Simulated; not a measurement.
# Calculated records

**LiPd7: parallel and opposed starts**

It takes space group Fm-3m (No. 225, cubic). Conventional cell: a = 7.771 Å, b = 7.771 Å, c = 7.771 Å, α = 90.00°, β = 90.00°, γ = 90.00°. Nearest to Li lie 12 Pd at 2.75 Å. Pd has 12 Pd at 2.75 Å nearest. Pd has 2 Li at 2.75 Å and 10 Pd at 2.75 Å nearest. Farther neighbours are not listed.

```yaml
method: PBEsol; plane-wave spin-polarised DFT, collinear, default PAW files, self-consistent single point (and 1 further level or step)
program: unnamed code
settings_of_one_run: cutoff 420 eV, 8×8×8 k-mesh, Fermi-Dirac occupations, smearing width 0.15 eV, start orbitals atoms, PAW set soft 2
cost: 2 runs, 41 s in all on 4 threads of Arm Neoverse V1, shared host (the runs of this entry)
notes: The program’s warnings: seeded moment not kept. Functional: PBEsol. The cell is a computed entry of a database, at its computed volume; whether it is the phase that this substance takes at low temperature was not checked, so the results belong to this structure alone.
lowest_state_found: non-magnetic
starts_that_kept_a_moment: 0 of 2
```

None of the 2 starts keeps a moment, so these runs find no magnetism at this level; orders in larger cells may still exist. The runs' energies spread over under 0.001 meV an atom.

[Logs and program files are shortened in this print: banners, set-up blocks, solver, clock and traceback lines can be left out without a mark of their own.]

[Logs are printed without paths, hosts, clocks, repeated set-up lines and the standing remarks that a program may print on its own settings, such as how far it seeks lower states.]

[Hosts, paths, dates, database ids (printed as entryN), source tags and the programs' standing remarks are cut or masked in the printed files.]

[Where a cell is said to come from a database of computed structures, the database is the Materials Project.]
